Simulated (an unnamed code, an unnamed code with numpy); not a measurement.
# ZnCdSe2: band edges against volume, part 2 of 2

How does the volume move the gap of ZnCdSe2? The cell was relaxed beforehand at this level; its volume lies 6.0 % under that of the starting entry.

unnamed code; DFT PBEsol, scalar-relativistic, plane waves, PAW.

So far, gap on the ground-state mesh (eV): step 2 (tight relaxation) 0.656; step 3 (another volume, V/V0 1.06) 0.532; step 5 (effective masses, V/V0 1.06) 0.532; step 8 (curvature at the band edges, V/V0 1.03) 0.593.

## (10) Bands over the whole zone, V/V0 0.97

Contents of input.yaml:

```yaml
crystal:
  lattice:
    - [4.0773659172, -2.786e-07, 0.0]
    - [-2.0386827173, 3.5311026041, 0.0]
    - [0.0, 0.0, 6.7772439507]
  atoms:
    - { symbol: Zn, position: [0.0, 0.0, 0.001661532] }
    - { symbol: Cd, position: [0.6666666667, 0.3333333333, 0.4920397535] }
    - { symbol: Se, position: [0.6666666667, 0.3333333333, 0.1091192025] }
    - { symbol: Se, position: [0.0, 0.0, 0.6451795119] }
kpoints:
  mp_grid: { grid: [12, 12, 6] }
  band_path:
    path:
      - [[0.0, 0.0, 0.0], [0.5, 0.0, 0.0], [0.33333333, 0.33333333, 0.0], [0.0, 0.0, 0.0], [0.0, 0.0, 0.5], [0.5, 0.0, 0.5], [0.33333333, 0.33333333, 0.5], [0.0, 0.0, 0.5]]
      - [[0.5, 0.0, 0.5], [0.5, 0.0, 0.0]]
      - [[0.33333333, 0.33333333, 0.5], [0.33333333, 0.33333333, 0.0]]
    npoints: 8
hamiltonian:
  xc: pbesol
scf:
  occupations: { method: gaussian, width: 0.01 }
  n_extra_bands: 10
output:
  eigenvalues: true
  boltztrap: { nscf_kmesh: [12, 12, 6] }
checkpoint:
  read: start.run
  write: ck
  compress: false
  write_wavefunctions: false
  write_every: 100000
```

The run is started by

```console
dft run input.yaml --threads 4 --pin off --max-ram 8192MiB --backend cpu --events-out ev --progress --plain --runs-dir out
```

The job ended after 14 s (4 threads of Arm Neoverse V2, shared host; peak memory 0.66 GiB; 53 s of CPU time).

Electronic bands along the path, in eV, zero at the Fermi level of the run; v1 is the highest filled band, c1 the lowest empty one:

```csv
point,v4,v3,v2,v1,c1,c2,c3,c4
Γ,-1.44,-0.67,-0.36,-0.36,0.36,1.92,5.19,5.19
halfway,-2.73,-2.13,-1.13,-0.80,2.29,3.04,4.69,5.48
M,-3.65,-2.68,-2.17,-1.22,2.47,3.03,4.12,5.82
halfway,-3.69,-3.11,-2.30,-1.86,3.58,3.63,3.98,5.94
K,-4.14,-2.81,-2.70,-2.40,3.23,4.63,4.78,6.37
halfway,-3.15,-2.48,-1.29,-1.17,2.80,3.84,4.47,4.82
Γ,-1.44,-0.67,-0.36,-0.36,0.36,1.92,5.19,5.19
halfway,-1.34,-1.34,-0.48,-0.48,1.33,2.14,4.96,5.27
A,-1.22,-1.22,-0.63,-0.63,1.70,2.57,4.77,5.41
halfway,-2.38,-1.96,-1.83,-1.19,2.67,3.25,4.26,5.09
L,-2.33,-2.22,-2.05,-1.69,2.12,2.44,3.84,4.64
halfway,-3.11,-2.54,-2.01,-1.80,2.77,2.94,4.46,5.17
H,-3.66,-3.07,-1.90,-1.77,3.11,3.25,4.89,5.52
halfway,-2.39,-2.21,-1.94,-1.64,3.10,3.60,4.34,5.08
A,-1.22,-1.22,-0.63,-0.63,1.70,2.57,4.77,5.41
jump to L,-2.33,-2.22,-2.05,-1.69,2.12,2.44,3.84,4.64
halfway,-3.09,-2.54,-1.91,-1.42,2.12,2.77,4.41,5.04
M,-3.65,-2.68,-2.17,-1.22,2.47,3.03,4.12,5.82
jump to H,-3.66,-3.07,-1.90,-1.77,3.11,3.25,4.89,5.52
halfway,-3.96,-2.68,-2.31,-2.28,3.80,3.85,3.99,5.85
K,-4.14,-2.81,-2.70,-2.40,3.23,4.63,4.78,6.37
```

On this path the gap is direct, 0.72 eV, with the valence top at Γ and the conduction bottom at Γ.

## (11) Effective masses, V/V0 0.97

input.yaml, the sections that differ from step 10:

```yaml
kpoints:
  mp_grid: { grid: [12, 12, 6] }
output:
  eigenvalues: true
  eigenstates:
    kpoints:
      - [0.0, 0.0, 0.0]
      - [0.005191464, -0.002595731, 0.0]
      - [0.0, 0.004495939, 0.0]
      - [0.0, 0.0, 0.008629055]
      - [0.003670919, 0.00134365, 0.0]
      - [0.003670919, -0.005014569, 0.0]
      - [0.003670919, -0.001835459, 0.006101663]
      - [0.003670919, -0.001835459, -0.006101663]
      [... 98 more points cut here ...]
# crystal, hamiltonian, scf, checkpoint: as in step 10
```

Run time: 12 s. Hardware: 4 threads; peak memory 0.66 GiB.

At V/V0 = 0.97 the gap is 0.72 eV, from Γ to Γ, against 0.59 eV (Γ to Γ) at 1.03.

## (12) Another volume, V/V0 0.94

The cell differs from the one that the last finished run ended in (a 4.077 → 4.039 Å, b 4.077 → 4.039 Å, c 6.777 → 6.692 Å).

Contents of input.yaml:

```yaml
crystal:
  lattice:
    - [4.0393905066, -2.76e-07, 0.0]
    - [-2.0196950143, 3.4982149325, 0.0]
    - [0.0, 0.0, 6.6917072583]
  atoms:
    - { symbol: Zn, position: [0.0, 0.0, 0.0011641984] }
    - { symbol: Cd, position: [0.6666666667, 0.3333333333, 0.4933256997] }
    - { symbol: Se, position: [0.6666666667, 0.3333333333, 0.1093128374] }
    - { symbol: Se, position: [0.0, 0.0, 0.6441972644] }
kpoints:
  mp_grid: { grid: [12, 12, 6] }
hamiltonian:
  xc: pbesol
scf:
  occupations: { method: gaussian, width: 0.02 }
output:
  forces: true
  stress: true
  eigenvalues: true
relax:
  adjacent_minimum: "off"
  f_tol: 0.001
  max_steps: 60
  cell: { stress_tol: 0.02, fix: [volume] }
```

It took 34 s on 4 threads; peak memory 0.68 GiB; 2.2 min of CPU time.

The steps of the relaxation:

```csv
step,energy less that of the first step (eV),largest force component (eV/Å),pressure (GPa),volume (Å³)
1,0.0000,0.1061,4.12,94.56
2,-0.0021,0.0152,4.01,94.56
3,-0.0022,0.0023,3.99,94.56
4,-0.0022,0.0009,3.99,94.56
5*,-0.0022,0.0009,3.99,94.56
```

Relaxation steps marked * repeat the geometry before them on a plane-wave basis chosen anew for their cell, so energy and pressure can jump there.

The run keeps the 6 symmetry operations that it works with, so distortions that break them were not tested.

```csv
"conventional cell, symmetrised",before,after,change
a (Å),4.039,4.030,-0.2 %
b (Å),4.039,4.030,-0.2 %
c (Å),6.692,6.724,+0.5 %
volume (Å³/atom),23.64,23.64,+0.0 %
```

The atoms that moved most (Å, as changes of fractional coordinates times the final cell):

```csv
atom,dx,dy,dz,length
Cd2,0.000,0.000,-0.018,0.018
Se4,0.000,0.000,0.014,0.014
Zn1,0.000,0.000,0.006,0.006
```

The relaxation ends with a largest force component of 9.3e-4 eV/Å.

## (13) Band mesh and path, V/V0 0.94

Contents of input.yaml:

```yaml
crystal:
  lattice:
    - [4.0295345257, -2.753e-07, 0.0]
    - [-2.0147670244, 3.4896794023, 0.0]
    - [0.0, 0.0, 6.7244822586]
  atoms:
    - { symbol: Zn, position: [0.0, 0.0, 0.0021183271] }
    - { symbol: Cd, position: [0.6666666667, 0.3333333333, 0.4906357124] }
    - { symbol: Se, position: [0.6666666667, 0.3333333333, 0.1089531504] }
    - { symbol: Se, position: [0.0, 0.0, 0.64629281] }
kpoints:
  mp_grid: { grid: [12, 12, 6] }
  band_path:
    path:
      - [[0.0, 0.0, 0.0], [0.5, 0.0, 0.0], [0.33333333, 0.33333333, 0.0], [0.0, 0.0, 0.0], [0.0, 0.0, 0.5], [0.5, 0.0, 0.5], [0.33333333, 0.33333333, 0.5], [0.0, 0.0, 0.5]]
      - [[0.5, 0.0, 0.5], [0.5, 0.0, 0.0]]
      - [[0.33333333, 0.33333333, 0.5], [0.33333333, 0.33333333, 0.0]]
    npoints: 8
hamiltonian:
  xc: pbesol
scf:
  occupations: { method: gaussian, width: 0.01 }
  n_extra_bands: 10
output:
  eigenvalues: true
  boltztrap: { nscf_kmesh: [12, 12, 6] }
checkpoint:
  read: start.run
  write: ck
  compress: false
  write_wavefunctions: false
  write_every: 100000
```

Run time: 14 s. Hardware: 4 threads; peak memory 0.64 GiB; 53 s of CPU time.

## (14) Effective masses, V/V0 0.94

input.yaml, the sections that differ from step 13:

```yaml
kpoints:
  mp_grid: { grid: [12, 12, 6] }
output:
  eigenvalues: true
  eigenstates:
    kpoints:
      - [0.0, 0.0, 0.0]
      - [0.005130563, -0.002565281, 0.0]
      - [0.0, 0.004443198, 0.0]
      - [0.0, 0.0, 0.008561877]
      - [0.003627855, 0.001327888, 0.0]
      - [0.003627856, -0.004955743, 0.0]
      - [0.003627856, -0.001813928, 0.006054161]
      - [0.003627856, -0.001813928, -0.006054161]
      [... 98 more points cut here ...]
# crystal, hamiltonian, scf, checkpoint: as in step 13
```

The job ended after 12 s (4 threads; peak memory 0.64 GiB).

At V/V0 = 0.94 the gap is 0.79 eV, from Γ to Γ, against 0.72 eV (Γ to Γ) at 0.97.

## (15) Another volume, V/V0 0.9

The cell differs from the one that the last finished run ended in (a 4.030 → 3.981 Å, b 4.030 → 3.981 Å, c 6.724 → 6.595 Å).

Contents of input.yaml:

```yaml
crystal:
  lattice:
    - [3.9812616978, -2.72e-07, 0.0]
    - [-1.9906306133, 3.4478739055, 0.0]
    - [0.0, 0.0, 6.5954103118]
  atoms:
    - { symbol: Zn, position: [0.0, 0.0, 0.0011641984] }
    - { symbol: Cd, position: [0.6666666667, 0.3333333333, 0.4933256997] }
    - { symbol: Se, position: [0.6666666667, 0.3333333333, 0.1093128374] }
    - { symbol: Se, position: [0.0, 0.0, 0.6441972644] }
kpoints:
  mp_grid: { grid: [12, 12, 6] }
hamiltonian:
  xc: pbesol
scf:
  occupations: { method: gaussian, width: 0.02 }
output:
  forces: true
  stress: true
  eigenvalues: true
relax:
  adjacent_minimum: "off"
  f_tol: 0.001
  max_steps: 60
  cell: { stress_tol: 0.02, fix: [volume] }
```

Wall time 40 s (4 threads); peak memory 0.67 GiB.

The relaxation ends with a largest force component of 9.5e-4 eV/Å.

## (16) Bands over the whole zone, V/V0 0.9

Contents of input.yaml:

```yaml
crystal:
  lattice:
    - [3.9625727961, -2.707e-07, 0.0]
    - [-1.9812861636, 3.4316888411, 0.0]
    - [0.0, 0.0, 6.6577696189]
  atoms:
    - { symbol: Zn, position: [0.0, 0.0, 0.002513568] }
    - { symbol: Cd, position: [0.6666666667, 0.3333333333, 0.4885294465] }
    - { symbol: Se, position: [0.6666666667, 0.3333333333, 0.108926019] }
    - { symbol: Se, position: [0.0, 0.0, 0.6480309664] }
kpoints:
  mp_grid: { grid: [12, 12, 6] }
  band_path:
    path:
      - [[0.0, 0.0, 0.0], [0.5, 0.0, 0.0], [0.33333333, 0.33333333, 0.0], [0.0, 0.0, 0.0], [0.0, 0.0, 0.5], [0.5, 0.0, 0.5], [0.33333333, 0.33333333, 0.5], [0.0, 0.0, 0.5]]
      - [[0.5, 0.0, 0.5], [0.5, 0.0, 0.0]]
      - [[0.33333333, 0.33333333, 0.5], [0.33333333, 0.33333333, 0.0]]
    npoints: 8
hamiltonian:
  xc: pbesol
scf:
  occupations: { method: gaussian, width: 0.01 }
  n_extra_bands: 10
output:
  eigenvalues: true
  boltztrap: { nscf_kmesh: [12, 12, 6] }
checkpoint:
  read: start.run
  write: ck
  compress: false
  write_wavefunctions: false
  write_every: 100000
```

The job ended after 13 s (4 threads; peak memory 0.63 GiB; 52 s of CPU time).

## (17) Curvature at the band edges, V/V0 0.9

input.yaml, the sections that differ from step 16:

```yaml
kpoints:
  mp_grid: { grid: [12, 12, 6] }
output:
  eigenvalues: true
  eigenstates:
    kpoints:
      - [0.0, 0.0, 0.0]
      - [0.005045304, -0.002522652, 0.0]
      - [0.0, 0.004369362, 0.0]
      - [0.0, 0.0, 0.008476936]
      - [0.003567569, 0.001305821, 0.0]
      - [0.003567569, -0.00487339, 0.0]
      - [0.003567569, -0.001783784, 0.005994099]
      - [0.003567569, -0.001783784, -0.005994099]
      [... 98 more points cut here ...]
# crystal, hamiltonian, scf, checkpoint: as in step 16
```

Run time: 11 s. Hardware: 4 threads; peak memory 0.63 GiB; 44 s of CPU time.

At V/V0 = 0.9 the gap is 0.87 eV, from Γ to Γ, against 0.79 eV (Γ to Γ) at 0.94.

## (18) Another volume, V/V0 0.85

The cell differs from the one that the last finished run ended in (a 3.963 → 3.906 Å, b 3.963 → 3.906 Å, c 6.658 → 6.471 Å).

Contents of input.yaml:

```yaml
crystal:
  lattice:
    - [3.9061255467, -2.669e-07, 0.0]
    - [-1.9530625422, 3.3828040873, 0.0]
    - [0.0, 0.0, 6.470938779]
  atoms:
    - { symbol: Zn, position: [0.0, 0.0, 0.0011641984] }
    - { symbol: Cd, position: [0.6666666667, 0.3333333333, 0.4933256997] }
    - { symbol: Se, position: [0.6666666667, 0.3333333333, 0.1093128374] }
    - { symbol: Se, position: [0.0, 0.0, 0.6441972644] }
kpoints:
  mp_grid: { grid: [12, 12, 6] }
hamiltonian:
  xc: pbesol
scf:
  occupations: { method: gaussian, width: 0.02 }
output:
  forces: true
  stress: true
  eigenvalues: true
relax:
  adjacent_minimum: "off"
  f_tol: 0.001
  max_steps: 60
  cell: { stress_tol: 0.02, fix: [volume] }
```

The job ended after 50 s (4 threads; peak memory 0.66 GiB).

The relaxation ends with a largest force component of 2.5e-5 eV/Å.

## (19) Bands over the whole zone, V/V0 0.85

Contents of input.yaml:

```yaml
crystal:
  lattice:
    - [3.8720036295, -2.646e-07, 0.0]
    - [-1.9360015856, 3.353253639, 0.0]
    - [0.0, 0.0, 6.5854912222]
  atoms:
    - { symbol: Zn, position: [0.0, 0.0, 0.0024717183] }
    - { symbol: Cd, position: [0.6666666667, 0.3333333333, 0.4854621075] }
    - { symbol: Se, position: [0.6666666667, 0.3333333333, 0.1093555054] }
    - { symbol: Se, position: [0.0, 0.0, 0.6507106687] }
kpoints:
  mp_grid: { grid: [12, 12, 6] }
  band_path:
    path:
      - [[0.0, 0.0, 0.0], [0.5, 0.0, 0.0], [0.33333333, 0.33333333, 0.0], [0.0, 0.0, 0.0], [0.0, 0.0, 0.5], [0.5, 0.0, 0.5], [0.33333333, 0.33333333, 0.5], [0.0, 0.0, 0.5]]
      - [[0.5, 0.0, 0.5], [0.5, 0.0, 0.0]]
      - [[0.33333333, 0.33333333, 0.5], [0.33333333, 0.33333333, 0.0]]
    npoints: 8
hamiltonian:
  xc: pbesol
scf:
  occupations: { method: gaussian, width: 0.01 }
  n_extra_bands: 10
output:
  eigenvalues: true
  boltztrap: { nscf_kmesh: [12, 12, 6] }
checkpoint:
  read: start.run
  write: ck
  compress: false
  write_wavefunctions: false
  write_every: 100000
```

It took 14 s on 4 threads; peak memory 0.62 GiB; 53 s of CPU time.

The electronic bands at the labelled points (eV, zero at the Fermi level of the run; v1 is the highest filled band, c1 the lowest empty one):

```csv
point,v4,v3,v2,v1,c1,c2,c3,c4
Γ,-1.84,-1.02,-0.49,-0.49,0.49,2.04,4.96,4.96
halfway,-3.13,-2.71,-1.54,-1.01,2.28,2.93,4.52,5.38
M,-4.57,-3.39,-2.88,-1.51,2.19,2.98,3.74,5.53
halfway,-4.60,-3.95,-3.01,-2.32,2.98,3.63,4.07,5.75
K,-5.15,-3.61,-3.42,-3.02,2.46,4.90,5.15,6.13
halfway,-3.74,-3.04,-1.73,-1.51,2.84,4.01,4.23,4.47
Γ,-1.84,-1.02,-0.49,-0.49,0.49,2.04,4.96,4.96
halfway,-1.74,-1.74,-0.63,-0.63,1.47,2.27,4.66,5.05
A,-1.60,-1.60,-0.81,-0.81,1.79,2.79,4.56,5.18
halfway,-3.15,-2.56,-2.38,-1.47,2.48,3.20,4.20,5.23
L,-3.01,-2.90,-2.72,-2.06,1.76,2.12,3.47,4.45
halfway,-3.96,-3.14,-2.66,-2.39,2.52,2.64,4.29,5.11
H,-4.68,-3.78,-2.49,-2.43,2.95,2.96,4.37,5.14
halfway,-3.13,-2.91,-2.54,-2.04,2.93,3.76,4.21,5.34
A,-1.60,-1.60,-0.81,-0.81,1.79,2.79,4.56,5.18
jump to L,-3.01,-2.90,-2.72,-2.06,1.76,2.12,3.47,4.45
halfway,-3.90,-3.23,-2.56,-1.76,1.80,2.52,4.15,4.88
M,-4.57,-3.39,-2.88,-1.51,2.19,2.98,3.74,5.53
jump to H,-4.68,-3.78,-2.49,-2.43,2.95,2.96,4.37,5.14
halfway,-5.00,-3.36,-3.01,-2.96,3.12,3.84,3.87,6.10
K,-5.15,-3.61,-3.42,-3.02,2.46,4.90,5.15,6.13
```

On this path the gap is direct, 0.98 eV, with the valence top at Γ and the conduction bottom at Γ.

## (20) Effective masses, V/V0 0.85

input.yaml, the sections that differ from step 19:

```yaml
kpoints:
  mp_grid: { grid: [12, 12, 6] }
output:
  eigenvalues: true
  eigenstates:
    kpoints:
      - [0.0, 0.0, 0.0]
      - [0.004929988, -0.002464994, 0.0]
      - [0.0, 0.004269495, 0.0]
      - [0.0, 0.0, 0.008384908]
      - [0.003486028, 0.001275975, 0.0]
      - [0.003486028, -0.004762003, 0.0]
      - [0.003486028, -0.001743014, 0.005929025]
      - [0.003486028, -0.001743014, -0.005929025]
      [... 98 more points cut here ...]
# crystal, hamiltonian, scf, checkpoint: as in step 19
```

Run time: 12 s. Hardware: 4 threads; peak memory 0.62 GiB; 46 s of CPU time.

At V/V0 = 0.85 the gap is 0.98 eV, from Γ to Γ, against 0.87 eV (Γ to Γ) at 0.9.

## (21) The series

This step: DFT PBEsol, scalar-relativistic, plane waves, PAW (unnamed code with numpy post-processing).

Series, by row:

```csv
V/V0,pressure (GPa),gap (eV),VBM,CBM,electron conductivity mass (m_e),hole conductivity mass (m_e)
1.06,-2.87,0.532,Γ,Γ,0.0594,1.12
1.03,-1.55,0.5931,Γ,Γ,0.0648,1.09
0.97,1.83,0.7206,Γ,Γ,0.0756,1.03
0.94,3.99,0.7864,Γ,Γ,0.0811,1
0.9,7.48,0.8748,Γ,Γ,0.0882,0.969
0.85,13.08,0.9786,Γ,Γ,0.0964,0.932
```

Table of gap by pressure:

```csv
pressure (GPa),gap (eV)
-2.87,0.532
-1.55,0.593
1.83,0.721
3.99,0.786
7.48,0.875
13.08,0.979
```

## (22) What came out

```yaml
v_v0_first_and_last: 1.06 and 0.85
pressure_gpa_first_and_last: -2.87 and 13.08
gap_ev_first_and_last: 0.532 and 0.9786
electron_conductivity_mass_m_e_first_and_last: 0.0594 and 0.0964
hole_conductivity_mass_m_e_first_and_last: 1.12 and 0.932
```

What this shows: A parabola through the 4 points from -2.9 to 4.0 GPa with the conduction minimum at Γ gives a gap of 0.66 eV and a slope of 39 meV/GPa at zero pressure. The gap opens with pressure over the whole range. A real crystal may change phase within this range. Semilocal functionals usually give gaps that are too small, and light masses that are too light along with them. Spin–orbit coupling is left out, which can shift and split bands of the heavier elements.

[Launcher and loader lines and one remark on files are left out of these logs.]

[Logs are printed without paths, hosts, clocks, repeated set-up lines and the standing remarks that a program may print on its own settings, such as how far it seeks lower states.]

[Hosts, paths, dates, database ids (printed as entryN), source tags and the programs' standing remarks are cut or masked in the printed files.]
